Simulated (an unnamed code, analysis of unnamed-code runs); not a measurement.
# LaScO3 (Pnma), V_O hop (3.0 Å): barriers by charge state

One jump of O in LaScO3 (Pnma) at several charges. The case: V_O hop (3.0 Å).

Program: analysis of the unnamed code runs 0.2.0. Level of theory: migration barriers of one hop by charge state from climbing-image bands, PBE; no image-charge correction, which largely cancels along a path. Results are calculated unless marked as measured.

## (1) Starting point

The cell holds 39 atoms: 8 La, 8 Sc and 23 O. Its edges and angles: a = 9.939 Å, b = 8.156 Å, c = 10.018 Å, α = 65.4°, β = 48.2°, γ = 66.4°. It derives from LaScO3 (space group Pnma). Nearest the centre at fractional (0.648, 0.398, 0.352): Sc10 at 1.48 Å, O34 at 1.51 Å, La2 at 2.37 Å, O18 at 2.53 Å, O24 at 2.65 Å, La7 at 2.69 Å, O28 at 2.83 Å, Sc12 at 2.97 Å.

Structure file:

```xyz
39
Lattice="0.0000 8.1438 5.6979 5.8350 0.0000 5.6979 5.8350 8.1438 0.0000" Properties=species:S:1:pos:R:3 pbc="T T T"
La    5.5683    2.0360    5.7653
La    5.5683   10.1798    5.7653
La    3.1842    6.1079    2.9164
La    9.0191   14.2517    8.6143
La    2.6508    2.0360    2.7815
La    8.4858   10.1798    8.4794
La    6.1017    6.1079    5.6304
La    6.1017   14.2517    5.6304
Sc    8.7525    8.1438    5.6979
Sc    2.9175    8.1438    5.6979
Sc    5.8350    8.1438    2.8489
Sc    5.8350    8.1438    8.5468
Sc    5.8350    4.0719    2.8489
Sc    0.0000    4.0719    2.8489
Sc    2.9175    4.0719    0.0000
Sc    2.9175    4.0719    5.6979
O     8.9568   10.1798    5.1217
O     3.1218   10.1798    5.1217
O     5.6307    6.1079    2.2728
O     5.6307    6.1079    7.9707
O     6.0393   10.1798    3.4251
O     6.0393   10.1798    9.1230
O     8.5481    6.1079    6.2741
O     2.7132    6.1079    6.2741
O     7.5660    7.7053    4.0086
O     1.7310    7.7053    4.0086
O     1.1864    0.4385    1.1597
O     7.0214    8.5823    6.8576
O     4.6485    4.5104    4.5382
O     4.6485   12.6542    4.5382
O     4.1039    3.6334    1.6893
O     9.9389   11.7773    7.3872
O     9.9389    8.5823    7.3872
O     4.1039    8.5823    7.3872
O    10.4835   15.8492   10.2361
O     7.0214    3.6334    6.8576
O     7.0214   11.7773    6.8576
O     1.7310    4.5104    4.0086
O     7.5660   12.6542    9.7065
```

The cell's shortest repeat is 8.2 Å.

## (2) The bands

Climbing-image bands with the unnamed code at the zone centre alone, on 4 threads of Arm Neoverse V1, shared host:

```csv
charge,moment (μB),images,iterations,energies along the band (eV),time
+2,0,3,10,"0.00, 0.18, 0.48, 0.26, 0.00",1.9 min
0,0,3,9,"0.00, 0.54, 1.51, 0.64, 0.00",1.7 min
```

## (3) Barriers and rates

Arrhenius rates with an assumed prefactor of 1e13 per second. Hop rate against temperature:

```csv
temperature (K),charge +2 (1/s),charge +0 (1/s)
200,6.90,8.0e-26
300,78105,4.0e-13
400,8.3e6,9.0e-7
600,8.8e8,2.00
800,9.1e9,2993
1000,3.7e10,2.4e5
```

## (4) What came out

```json
{
 "barrier at charge plus 2": "0.48 eV",
 "barrier at charge 0": "1.51 eV"
}
```

What this shows: The barrier is lowest at charge +2 (0.48 eV) and highest at 0 (1.51 eV). No image-charge correction is applied. The order of the top as a saddle was not checked for all atoms, so a bent path could be lower. Keep in mind: sampling at the zone centre alone can move energies of charged and open-shell states by tenths of an eV or more in cells of this size; periodic copies of the defect are only 8.2 Å apart; spin–orbit coupling, which can matter with heavy atoms, is left out.

[Logs are printed without paths, hosts, clocks, repeated set-up lines and the standing remarks that a program may print on its own settings, such as how far it seeks lower states.]

[Hosts, paths, dates, database ids (printed as entryN), source tags and the programs' standing remarks are cut or masked in the printed files.]
